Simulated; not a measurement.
The system is EuCuAs, space group P6_3/mmc.

Symmetry: P6_3/mmc, No. 194, hexagonal system. The conventional cell has a = 4.199 Å, b = 4.199 Å, c = 8.334 Å, α = 90.00°, β = 90.00°, γ = 120.00°. Eu has 6 As at 3.20 Å and 6 Cu at 3.20 Å nearest. Nearest to Cu lie 3 As at 2.42 Å and 6 Eu at 3.20 Å. Nearest to As lie 3 Cu at 2.42 Å and 6 Eu at 3.20 Å. Farther neighbours are not listed.

```yaml
crystal:
  lattice:
    - [4.19879, 0.00000, 0.00000]
    - [-4.19879, 7.27252, 0.00000]
    - [0.00000, 0.00000, 8.33400]
  atoms:
    - { symbol: Eu, position: [0.00000, 0.00000, 0.50000] }
    - { symbol: Eu, position: [0.00000, 0.50000, 0.50000] }
    - { symbol: Eu, position: [0.00000, 0.00000, 0.00000] }
    - { symbol: Eu, position: [0.00000, 0.50000, 0.00000] }
    - { symbol: Cu, position: [0.66667, 0.16667, 0.25000] }
    - { symbol: Cu, position: [0.66667, 0.66667, 0.25000] }
    - { symbol: Cu, position: [0.33333, 0.33333, 0.75000] }
    - { symbol: Cu, position: [0.33333, 0.83333, 0.75000] }
    - { symbol: As, position: [0.33333, 0.33333, 0.25000] }
    - { symbol: As, position: [0.33333, 0.83333, 0.25000] }
    - { symbol: As, position: [0.66667, 0.16667, 0.75000] }
    - { symbol: As, position: [0.66667, 0.66667, 0.75000] }
```

Computed with an electronic-structure code: PBEsol with U = 6 eV on Eu f; plane-wave spin-polarised DFT, collinear, default PAW files, self-consistent single point. Settings: cutoff 420 eV, 10×5×4 k-mesh, Fermi-Dirac occupations, smearing width 0.1 eV, initial order antiferro q=(0,1/2,0) +--+, supercell matrix ([1, 0, 0], [0, 2, 0], [0, 0, 1]), start orbitals atoms, PAW set soft 2, starting moments 7 -7 -7 7 0 0 0 0 0 0 0 0 μB. Functional: PBEsol with U = 6 eV on Eu f. The cell is a computed entry of a database, at its computed volume; whether it is the phase that this substance takes at low temperature was not checked, so the results belong to this structure alone. The 4f shell is half filled, so it carries no orbital moment to first order.

Q: Give the site moment at this level of theory.

By Hund's rule a half-filled 4f shell holds seven parallel spins, so Eu carries about 7 μB. Opposed moments of equal size cancel, so the cell has no net moment. Symmetry leaves 3 kinds of site among the 12 atoms, and equivalent atoms carry values of equal size. Of the site moment by atom, the largest in size is 6.91 μB, on Eu1.

Site moment by atom:

```csv
atom,site moment (μB)
Eu1,6.91
Eu2,-6.91
Eu3,-6.91
Eu4,6.91
Cu5,0.00
Cu6,0.00
Cu7,0.00
Cu8,0.00
As9,0.00
As10,0.00
As11,0.00
As12,0.00
```

Run time: 5.3 min on 4 threads of Arm Neoverse V1, shared host (SCF, PBEsol+U, spin-polarised, EuCuAs, 12 atoms, k-mesh 10×5×4, cutoff 420 eV).

[Logs and program files are shortened in this print: banners, set-up blocks, solver, clock and traceback lines can be left out without a mark of their own.]

[Logs are printed without paths, hosts, clocks, repeated set-up lines and the standing remarks that a program may print on its own settings, such as how far it seeks lower states.]

[Hosts, paths, dates, database ids (printed as entryN), source tags and the programs' standing remarks are cut or masked in the printed files.]

[Where a cell is said to come from a database of computed structures, the database is the Materials Project.]
